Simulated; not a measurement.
**V_B (0) in a 54-atom cell of BP (F-43m)**

One charge state (0) of a vacancy in BP (F-43m), run in a cell of 54 host atoms with 1 B taken out.

Program: an electronic-structure code. Level of theory: plane-wave PAW DFT, r2SCAN; relaxation and single points of a defect supercell. Results are calculated unless marked as measured.

## 1. The starting structure

The cell holds 53 atoms: 26 B and 27 P. Cell: a = 9.912 Å, b = 9.912 Å, c = 9.912 Å, α = 60.0°, β = 60.0°, γ = 60.0°. It derives from BP (space group F-43m). Nearest the centre at fractional (0.667, 0.333, 0.667): P40 at 2.02 Å, P22 at 2.02 Å, P24 at 2.02 Å, P28 at 2.02 Å, B25 at 3.30 Å, B9 at 3.30 Å, B29 at 3.30 Å, B5 at 3.30 Å.

Structure file:

```xyz
53
Lattice="0.0000 7.0087 7.0087 7.0087 0.0000 7.0087 7.0087 7.0087 0.0000" Properties=species:S:1:pos:R:3 pbc="T T T"
B     0.0000    0.0000    0.0000
P     3.5043    3.5043    3.5043
B     2.3362    2.3362    0.0000
P     5.8406    5.8406    3.5043
B     4.6725    4.6725    0.0000
P     8.1768    8.1768    3.5043
B     2.3362    0.0000    2.3362
P     5.8406    3.5043    5.8406
B     4.6725    2.3362    2.3362
P     8.1768    5.8406    5.8406
B     7.0087    4.6725    2.3362
P    10.5130    8.1768    5.8406
B     4.6725    0.0000    4.6725
P     8.1768    3.5043    8.1768
B     7.0087    2.3362    4.6725
P    10.5130    5.8406    8.1768
B     9.3449    4.6725    4.6725
P    12.8493    8.1768    8.1768
B     0.0000    2.3362    2.3362
P     3.5043    5.8406    5.8406
B     2.3362    4.6725    2.3362
P     5.8406    8.1768    5.8406
B     4.6725    7.0087    2.3362
P     8.1768   10.5130    5.8406
B     2.3362    2.3362    4.6725
P     5.8406    5.8406    8.1768
B     4.6725    4.6725    4.6725
P     8.1768    8.1768    8.1768
B     7.0087    7.0087    4.6725
P    10.5130   10.5130    8.1768
B     4.6725    2.3362    7.0087
P     8.1768    5.8406   10.5130
B     7.0087    4.6725    7.0087
P    10.5130    8.1768   10.5130
B     9.3449    7.0087    7.0087
P    12.8493   10.5130   10.5130
B     0.0000    4.6725    4.6725
P     3.5043    8.1768    8.1768
B     2.3362    7.0087    4.6725
P     5.8406   10.5130    8.1768
B     4.6725    9.3449    4.6725
P     8.1768   12.8493    8.1768
B     2.3362    4.6725    7.0087
P     5.8406    8.1768   10.5130
B     4.6725    7.0087    7.0087
P     8.1768   10.5130   10.5130
P    10.5130   12.8493   10.5130
B     4.6725    4.6725    9.3449
P     8.1768    8.1768   12.8493
B     7.0087    7.0087    9.3449
P    10.5130   10.5130   12.8493
B     9.3449    9.3449    9.3449
P    12.8493   12.8493   12.8493
```

The host's dielectric constants go in as inputs: 9.31 for the electrons alone, 9.42 with the ions, computed on the host (DFPT, PBEsol, on the r2SCAN cell), and a cell off the functional's own equilibrium shifts the ionic part.

The relaxed host is scaled by +3.0 % along all axes; the dielectric constants are those of the unstrained host.

The cell's shortest repeat is 9.9 Å.

The total moment is held at 3 μB.

## 2. Relaxation, r2SCAN

Random displacements of about 0.05 Å break the site symmetry at the start, so that the relaxation can reach a distorted minimum if there is one. Forces are taken on a 2×2×2 shifted mesh. The moment is locked at 3 μB to get this spin state; other moments, where tried, are runs of their own.

The input, q0_M3.relax/input.yaml:

```yaml
crystal:
  lattice:
    - [0.0, 2.33623097, 2.33623097]
    - [2.33623097, 0.0, 2.33623097]
    - [2.33623097, 2.33623097, 0.0]
  atoms:
    - { symbol: B, position: [0.0, 0.0, 0.0] }
    - { symbol: P, position: [0.75, 0.75, 0.75] }
  supercell: [3, 3, 3]
  defects: [{ vacancy: 46 }]
basis:
  ecutwfc: 500
  xc_grid: 2
hamiltonian:
  xc: r2scan
  pseudopotentials: { kind: paw, paw: { folder: soft_1 } }
kpoints:
  mp_grid: { grid: [2, 2, 2], shift: [0.5, 0.5, 0.5] }
magnetization:
  spin_polarized: true
  initial_magnetization: 3
  spin_locking: { lock_magnetization: hard }
scf:
  occupations: { method: fixed }
  max_iter: 80
output:
  forces: true
  charged_corrections: { epsilon: 9.31, static_epsilon: 9.42 }
relax:
  f_tol: 0.02
  max_steps: 80
  random_displacement: { amplitude: 0.05, seed: 1533 }
checkpoint:
  write: "../q0_M3.relax.run"
  compress: false
  write_wavefunctions: true
  write_every: 100000
```

Run with:

```sh
dft run input.yaml --threads 8 --pin off --max-ram 15073MiB --backend cpu --events-out ev --progress --plain --runs-dir out
```

Numbers of over 12 decimals in the logs are rounded to 6 here.

What it wrote:

```text
[... repeated set-up lines and file paths are left out, and long positions are rounded to six places ...]
Warning: This run holds its total moment fixed (magnetization.spin_locking.lock_magnetization: hard) and mixes its density by anderson or broyden (scf.mixing.algorithm, typed or taken by auto). [...]
Engine: dft, x86_64-unknown-linux-gnu
Pseudopotentials: kind: paw
Pseudopotential: B, paw, valence charge 3, recommended cutoff 500 eV (meta_gga), soft_1/B.paw
Pseudopotential: P, paw, valence charge 5, recommended cutoff 500 eV (meta_gga), soft_1/P.paw
Functional definition: r2SCAN
  parameter k0 = 0.174
  parameter k1 = 0.065
  parameter a1 = 4.9479
  exchange = r2scan_x(k0 = k0, k1 = k1, a1 = a1)
  correlation = r2scan_c
Crystal: 53 atoms, lattice volume = 688.559 Å³
Basis set: ecut = 500 eV, 17477 PW (Γ), exchange–correlation on 150×150×150 points (8 copies of the dense FFT grid, shifted against one another)
Bands: 161, of which v1, the nominal top of the filled ones, is band 107 counted from 1 (106 counted from 0)
Symmetry: 1 space group operations
k-points: 4 of 8 (time reversal used)
Non-local potential: B, projectors of the file, l = 0: 2, l = 1: 2, l = 2: 1
Non-local potential: P, projectors of the file, l = 0: 2, l = 1: 2, l = 2: 1
PAW form: soft (Blöchl's): semilocal exchange-correlation on the pseudo side does not see the compensation charge
PAW frozen core: B, regenerated for the run's functional (the file was generated under x = pbe(κ = 0.804, μ = 0.219515), c = pbe(β = 0.066725))
PAW frozen core: P, regenerated for the run's functional (the file was generated under x = pbe(κ = 0.804, μ = 0.219515), c = pbe(β = 0.066725))
PAW one-centre angular grid: B, 302 points (default); XC on 223 of its mesh's 2233 points in the sphere
PAW one-centre angular grid: P, 302 points (default); XC on 160 Gauss nodes
Initial density: superposition of atomic densities (chi_scale 0.1, normalization cell)
Starting moments: Σ|m| = 3 μB on 53 of 53 sites
Initial wavefunctions: pseudopotential atomic-orbital guess
Functional: x = r2scan, c = r2scan; τ floored in thin density (d = 2e-4 eV/Å³)
SCF iter   1: F=—  HF=-24592.397543 eV  |F-HF|=—  |Δ(HF+E_count)|=         —  Δρ=3.70e-2 (↑3.59e-2 ↓3.70e-2)  dr2=3.87e1  dr2_τ=1.06e0  dr2_m=2.52e-1  M=3.000 μB ∫|m|=3.008 μB  β_m=1.20  ethr=3.10e-3  ⟨swp⟩=5.8  Hψ=4804  notcnv=0  defer=396
preconditioner: auto → Resta (q_TF=auto, 2.244 Å⁻¹)  ε∞=4.5  [insulator: Δε(μ)=0.290 eV  Ē_g=11.019 eV  n_scr=136 (ndim 8)  ℏωp=20.7 eV  f_vac=0.000  ε∞_Penn≈4.5]
spin=Collinear: Resta preconditioning applied to the charge; magnetization (m = ρ↑ − ρ↓) channel mixes plain (no charge-response kernel on spin).
SCF iter   2: F=—  HF=-24588.089903 eV  |F-HF|=—  |Δ(HF+E_count)|=    4.31e0  Δρ=2.51e-2 (↑2.49e-2 ↓2.51e-2)  dr2=1.73e1  dr2_τ=3.48e-2  dr2_m=3.46e-3  M=3.000 μB ∫|m|=3.103 μB  β_m=1.20  ethr=3.10e-3  ⟨swp⟩=2.5  Hψ=2061  notcnv=0  defer=402  κ⁻¹=1.0e0(r=1)
SCF iter   3: F=—  HF=-24585.937125 eV  |F-HF|=—  |Δ(HF+E_count)|=    2.15e0  Δρ=9.64e-3 (↑9.56e-3 ↓9.64e-3)  dr2=2.27e0  dr2_τ=8.12e-3  dr2_m=3.44e-3  M=3.000 μB ∫|m|=3.143 μB  β_m=1.20  ethr=3.10e-3  ⟨swp⟩=2.0  Hψ=1915  notcnv=0  defer=399  κ⁻¹=7.2e-2(r=2)
SCF iter   4: F=—  HF=-24585.935613 eV  |F-HF|=—  |Δ(HF+E_count)|=   1.51e-3  Δρ=4.72e-3 (↑4.66e-3 ↓4.72e-3)  dr2=6.49e-1  dr2_τ=1.64e-3  dr2_m=5.30e-4  M=3.000 μB ∫|m|=3.123 μB  β_m=1.20  ethr=1.06e-3  ⟨swp⟩=3.0  Hψ=1715  notcnv=0  defer=419  κ⁻¹=9.0e-3(r=3)
SCF iter   5: F=—  HF=-24585.912934 eV  |F-HF|=—  |Δ(HF+E_count)|=   2.27e-2  Δρ=9.48e-4 (↑9.46e-4 ↓9.48e-4)  dr2=1.67e-2  dr2_τ=2.99e-4  dr2_m=1.16e-3  M=3.000 μB ∫|m|=3.107 μB  β_m=1.20  ethr=3.05e-4  ⟨swp⟩=3.4  Hψ=1778  notcnv=0  defer=420  κ⁻¹=6.9e-4(r=4)
SCF iter   6: F=—  HF=-24585.920981 eV  |F-HF|=—  |Δ(HF+E_count)|=   8.05e-3  Δρ=6.67e-4 (↑6.67e-4 ↓6.59e-4)  dr2=7.41e-3  dr2_τ=1.56e-4  dr2_m=3.24e-5  M=3.000 μB ∫|m|=3.115 μB  β_m=1.20  ethr=7.86e-6  ⟨swp⟩=3.5  Hψ=1519  notcnv=0  defer=420  κ⁻¹=1.8e-4(r=5)
SCF iter   7: F=—  HF=-24585.923400 eV  |F-HF|=—  |Δ(HF+E_count)|=   2.42e-3  Δρ=3.68e-4 (↑3.68e-4 ↓3.64e-4)  dr2=1.89e-3  dr2_τ=4.28e-5  dr2_m=1.94e-5  M=3.000 μB ∫|m|=3.115 μB  β_m=1.20  ethr=3.48e-6  ⟨swp⟩=2.4  Hψ=2001  notcnv=0  defer=420  κ⁻¹=7.0e-5(r=6)
SCF iter   8: F=—  HF=-24585.924754 eV  |F-HF|=—  |Δ(HF+E_count)|=   1.35e-3  Δρ=1.08e-4 (↑1.01e-4 ↓1.08e-4)  dr2=2.47e-4  dr2_τ=1.75e-6  dr2_m=5.09e-6  M=3.000 μB ∫|m|=3.112 μB  β_m=1.20  ethr=8.85e-7  ⟨swp⟩=2.5  Hψ=1678  notcnv=0  defer=420  κ⁻¹=4.1e-6(r=7)
SCF iter   9: F=—  HF=-24585.924839 eV  |F-HF|=—  |Δ(HF+E_count)|=   8.58e-5  Δρ=4.06e-5 (↑4.06e-5 ↓3.89e-5)  dr2=2.94e-5  dr2_τ=3.10e-7  dr2_m=8.68e-7  M=3.000 μB ∫|m|=3.113 μB  β_m=1.20  ethr=1.16e-7  ⟨swp⟩=2.1  Hψ=1609  notcnv=0  defer=420  κ⁻¹=1.4e-6(r=8)
SCF iter  10: F=—  HF=-24585.924852 eV  |F-HF|=—  |Δ(HF+E_count)|=   1.28e-5  Δρ=1.25e-5 (↑1.20e-5 ↓1.25e-5)  dr2=2.51e-6  dr2_τ=1.14e-7  dr2_m=1.35e-7  M=3.000 μB ∫|m|=3.113 μB  β_m=1.20  ethr=4.69e-9  ⟨swp⟩=5.0  Hψ=3723  notcnv=0  κ⁻¹=3.6e-7(r=8)
SCF iter  11: F=-24585.924852 eV  HF=-24585.924852 eV  |F-HF|=4.95e-7  |Δ(HF+E_count)|=   4.06e-8  Δρ=7.88e-6 (↑7.45e-6 ↓7.88e-6)  dr2=1.11e-6  dr2_τ=5.60e-8  dr2_m=1.11e-8  M=3.000 μB ∫|m|=3.113 μB  ethr=1.18e-9  ⟨swp⟩=4.0  Hψ=3011  notcnv=0
SCF 1 converged in 11 iterations: F = -24585.924852 eV  dr2 = 1.11e-6
  greatest PAW one-centre occupation: 0.796 electrons in one spin orbital (limit 2), on the P atom at site 21 (counted from 0), in its partial waves of l = 0
relax step   1: F+E_penalty+E_count = -24585.92485168 eV  Δ(F+E_penalty+E_count) = +0.000e0 eV  max|allowed force component| = 1.649e0 eV/Å  Δτ_max = 0.0000 Å  (11 SCF iters, dr2 threshold 1.00e-5 eV, accepted)
[... the SCF cycles and remarks between the steps are left out from here to the last step ...]
relax step   2: F+E_penalty+E_count = -24586.88226754 eV  Δ(F+E_penalty+E_count) = -9.574e-1 eV  max|allowed force component| = 8.035e-1 eV/Å  Δτ_max = 0.1766 Å  (7 SCF iters, dr2 threshold 1.00e-4 eV, accepted)
relax step   3: F+E_penalty+E_count = -24587.23241964 eV  Δ(F+E_penalty+E_count) = -3.502e-1 eV  max|allowed force component| = 3.974e-2 eV/Å  Δτ_max = 0.0661 Å  (7 SCF iters, dr2 threshold 4.04e-5 eV, accepted)
relax step   4: F+E_penalty+E_count = -24587.23242272 eV  Δ(F+E_penalty+E_count) = -3.073e-6 eV  max|allowed force component| = 4.000e-2 eV/Å  Δτ_max = 0.0000 Å  (5 SCF iters, accepted)
relax step   5: F+E_penalty+E_count = -24587.23284164 eV  Δ(F+E_penalty+E_count) = -4.189e-4 eV  max|allowed force component| = 4.231e-2 eV/Å  Δτ_max = 0.0178 Å  (8 SCF iters, accepted)
relax step   6: F+E_penalty+E_count = -24587.23331932 eV  Δ(F+E_penalty+E_count) = -4.777e-4 eV  max|allowed force component| = 9.828e-3 eV/Å  Δτ_max = 0.0115 Å  (6 SCF iters, dr2 threshold 1.79e-6 eV, accepted)
iter 1 solved again at ethr=1.19e-10 eV; its pass at ethr=3.10e-3 eV (dr2=2.52e-7 eV) is discarded
SCF iter   1: F=—  HF=-24587.233319 eV  |F-HF|=—  |Δ(HF+E_count)|=         —  Δρ=2.98e-6 (↑2.96e-6 ↓2.98e-6)  dr2=2.53e-7  dr2_τ=1.10e-9  dr2_m=4.54e-9  M=3.000 μB ∫|m|=3.136 μB  β_m=1.20  ethr=1.19e-10  ⟨swp⟩=1.0  Hψ=3040  notcnv=0  defer=413
SCF iter   2: F=—  HF=-24587.233319 eV  |F-HF|=—  |Δ(HF+E_count)|=   4.88e-8  Δρ=2.21e-6 (↑2.17e-6 ↓2.21e-6)  dr2=1.38e-7  dr2_τ=3.40e-10  dr2_m=4.09e-10  M=3.000 μB ∫|m|=3.136 μB  β_m=1.20  ethr=1.19e-10  ⟨swp⟩=2.0  Hψ=1300  notcnv=0  defer=413  κ⁻¹=1.0e0(r=1)
SCF iter   3: F=-24587.233319 eV  HF=-24587.233319 eV  |F-HF|=1.37e-8  |Δ(HF+E_count)|=   5.94e-8  Δρ=8.59e-7 (↑8.12e-7 ↓8.59e-7)  dr2=1.79e-8  dr2_τ=1.99e-10  dr2_m=5.16e-10  M=3.000 μB ∫|m|=3.136 μB  ethr=4.69e-11  ⟨swp⟩=5.0  Hψ=3540  notcnv=0
SCF 7 converged in 3 iterations: F = -24587.233319 eV  dr2 = 1.79e-8
relax step   7: F+E_penalty+E_count = -24587.23331939 eV  Δ(F+E_penalty+E_count) = -7.840e-8 eV  max|allowed force component| = 9.631e-3 eV/Å  Δτ_max = 0.0000 Å  (3 SCF iters, accepted)
NSCF: frozen V_eff on 4 k-points
the band table was solved once a step of the walk had ended and its energy, with any forces and stress, was formed, with the checks that follow a solve (8077 applications of the Hamiltonian). They found nothing against the state; [...]
iter 1 solved again at ethr=8.44e-12 eV; its pass at ethr=3.10e-3 eV (dr2=1.80e-8 eV) is discarded
SCF iter   1: F=—  HF=-24587.233319 eV  |F-HF|=—  |Δ(HF+E_count)|=         —  Δρ=8.59e-7 (↑8.11e-7 ↓8.59e-7)  dr2=1.80e-8  dr2_τ=1.99e-10  dr2_m=5.14e-10  M=3.000 μB ∫|m|=3.136 μB  β_m=1.20  ethr=8.44e-12  ⟨swp⟩=1.0  Hψ=3600  notcnv=0
SCF iter   2: F=-24587.233319 eV  HF=-24587.233319 eV  |F-HF|=7.67e-9  |Δ(HF+E_count)|=   8.70e-9  Δρ=6.30e-7 (↑6.17e-7 ↓6.30e-7)  dr2=1.14e-8  dr2_τ=3.15e-11  dr2_m=4.21e-11  M=3.000 μB ∫|m|=3.136 μB  ethr=8.43e-12  ⟨swp⟩=3.8  Hψ=2609  notcnv=0
SCF 8 converged in 2 iterations: F = -24587.233319 eV  dr2 = 1.14e-8
NSCF: frozen V_eff on 4 k-points
the band table was solved once a step of the walk had ended and its energy, with any forces and stress, was formed, with the checks that follow a solve (4975 applications of the Hamiltonian). They found nothing against the state; [...]
SCF converged after 2 iterations
Stability not checked: this state was not tested for a lower state beside it, because the mixer in use, unlike msr1, does not test its closes by its own steps (another_mixer; see scf.mixing.algorithm and scf.lower_state_search)
Magnetization: 3.0000 μB (108.0000 up, 105.0000 down)
Absolute magnetization: 3.1389 μB (∫|ρ↑−ρ↓|, with the PAW one-centre terms)
Spin contamination: 0.0183 ħ² per cell (⟨S²⟩ above its minimum at these occupations)
Per-site moments (μB) at R_I (Å): [(-0.000372698, 0.833824), (0.037115, 0.832361), (-0.0003015, 0.833764), [... 50 left out ...]
Free energy (F): -24587.233319 eV
Harris-Foulkes:  -24587.233319 eV  (|F-HF|=7.67e-9)
Internal energy: -24587.233319 eV  (E = F + TS)
E sigma→0 (E₀):  -24587.233319 eV
Fermi energy:    8.080620 (↑ 8.178381, ↓ 7.397598) eV
--- Per-component energies (eV) ---
  E_band       = 299.303108
  E_kinetic    = 3091.955669
  E_local      = -1910.819041  (includes V_loc(G=0)·N_el)
  E_nonlocal   = 1035.317107
  E_hartree    = 532.194214
  E_xc         = -2666.105351
  E_vxc        = -2841.793821  (∫ρ·V_xc dr)
  E_paw        = -17347.244190  (= ΣΔE_a)
  E_vpaw       = -269.029970  (= ΣTr[D̂ρ^β])
  E_aug_tail   = 0.000005  (compensation charges beyond the density's cutoff)
  E_vtau       = 129.284710  (kinetic-family band-sum trace: ∫τ·v_τ [+ j·A + Jᵃ·Aᵃ] dr)
  E_ewald      = -7319.599493
  E_core_change = -2.932238  (= ΣΔE_core)
  E_smearing   = -0.000000  (= −TS)
  E_closure    = -0.000000  (closes the sum)
  Σ components = -24587.233319   (vs F -24587.233319, Δ=0.00e0)
--- Forces (eV/Å), atoms counted from 1 ---
  atom   1  B      0.00425053     0.00168256     0.00276238
  atom   2  P     -0.00347370     0.00022388    -0.00369261
  [... 8 atoms left out ...]
  atom  11  B      0.00368319     0.00238640     0.00319541
  [... 10 atoms left out ...]
  atom  22  P      0.00067885    -0.00505522     0.00154217
  [... 1 atom left out ...]
  atom  24  P     -0.00238159    -0.00227046     0.00025518
  atom  25  B      0.00634290    -0.00032783     0.00224600
  [... 2 atoms left out ...]
  atom  28  P      0.00042703    -0.00973261     0.00042414
  [... 8 atoms left out ...]
  atom  37  B      0.00476376     0.00257466    -0.00003362
  [... 2 atoms left out ...]
  atom  40  P     -0.00159599    -0.00549601     0.00179586
  [... 2 atoms left out ...]
  atom  43  B      0.00503071     0.00081532     0.00175888
  [... 6 atoms left out ...]
  atom  50  B      0.00407575     0.00396039     0.00086146
  [... 1 atom left out ...]
  atom  52  B      0.00187235     0.00268096     0.00092729
  [... 1 atom left out ...]
  max |Σ_I F_I| component: 5.44e-3 eV/Å
--- Band table (eV; the first three rows and the last of 8) ---
  k-point 0 ↑: bands = ["-7.4918", "-6.5501", "-5.9790", "-5.9787", [... 153 left out ...] "13.9171", "13.9172", "14.2568", "14.2570"]
  k-point 1 ↑: bands = ["-7.1792", "-6.8552", "-6.5326", "-6.2670", [... 153 left out ...] "13.9364", "13.9812", "14.0766", "14.1332"]
  [... further k-points left out ...]
--- Relaxed structure (7 steps of the walk, 7 accepted, 0 SCFs on fresh bases) ---
  F+E_penalty+E_count = -24587.23331939 eV   max|allowed force component| = 9.631e-3 eV/Å
  atoms:
    - { symbol: B, position: [-0.000444, 0.000682, -0.000716] }
    - { symbol: P, position: [0.249526, 0.250626, 0.249239] }
    [... 8 atoms left out ...]
    - { symbol: B, position: [-0.000146, 0.333970, 0.666029] }
    [... 10 atoms left out ...]
    - { symbol: P, position: [0.579045, 0.246664, 0.578794] }
    [... 1 atom left out ...]
    - { symbol: P, position: [0.578191, 0.245868, 0.929805] }
    - { symbol: B, position: [0.332504, 0.333841, -0.000103] }
    [... 2 atoms left out ...]
    - { symbol: P, position: [0.578253, 0.597613, 0.577979] }
    [... 8 atoms left out ...]
    - { symbol: B, position: [0.666182, 0.000171, -0.000114] }
    [... 2 atoms left out ...]
    - { symbol: P, position: [0.930051, 0.245849, 0.577953] }
    [... 2 atoms left out ...]
    - { symbol: B, position: [0.666304, 0.333971, -0.000404] }
    [... 6 atoms left out ...]
    - { symbol: B, position: [0.666182, 0.667853, 0.332210] }
    [... 1 atom left out ...]
    - { symbol: B, position: [0.666306, 0.667527, 0.666035] }
    [... 1 atom left out ...]
```

Wall time 2 min (8 threads of Intel Xeon Platinum 8375C at 2.90GHz (Ice Lake), shared host); peak memory 5.9 GiB.

Relaxation path:

```
step  energy less that of the first step (eV)  largest force component (eV/Å)
   1                                   0.0000                          1.6494
   2                                  -0.9574                          0.8035
   3                                  -1.3076                          0.0397
   4                                  -1.3076                          0.0400
   5                                  -1.3080                          0.0423
   6                                  -1.3085                          0.0098
   7                                  -1.3085                          0.0096
```

The atoms that moved most (Å, from the sites as typed, ahead of the random displacement, the mean shift of all atoms taken out):

```
atom      dx      dy      dz  length
 P24   0.064   0.064  -0.066   0.112
 P40  -0.066   0.064   0.063   0.112
 P28   0.063  -0.065   0.063   0.111
 P22  -0.055  -0.054  -0.055   0.095
  B9  -0.004   0.001   0.003   0.005
 B50   0.001  -0.004   0.004   0.005
 B35   0.003  -0.004   0.001   0.005
  B5  -0.004   0.003   0.001   0.005
```

The largest force component ends at 0.0096 eV/Å, within the tolerance of 0.02 eV/Å. The energy fell by 1.31 eV, counted from the randomly displaced start.

Neighbours of the ideal centre at the end:

```
atom  distance (Å)
 P22         2.122
 P24         2.130
 P40         2.132
 P28         2.139
 B43         3.301
 B11         3.302
 B37         3.303
  B5         3.304
 B41         3.305
 B25         3.308
 B52         3.308
 B29         3.310
  B9         3.310
 B45         3.311
 B35         3.314
 B50         3.315
```

(Continued in part 2 of 2.)

[Logs are printed without paths, hosts, clocks, repeated set-up lines and the standing remarks that a program may print on its own settings, such as how far it seeks lower states.]

[Hosts, paths, dates, database ids (printed as entryN), source tags and the programs' standing remarks are cut or masked in the printed files.]

[A defect's name tells the site on which it was built; relaxed atoms can leave that site.]

[For some hosts the program warned that the k-mesh of the response run may be too coarse for force constants and the static dielectric constant; such warnings are not shown here.]
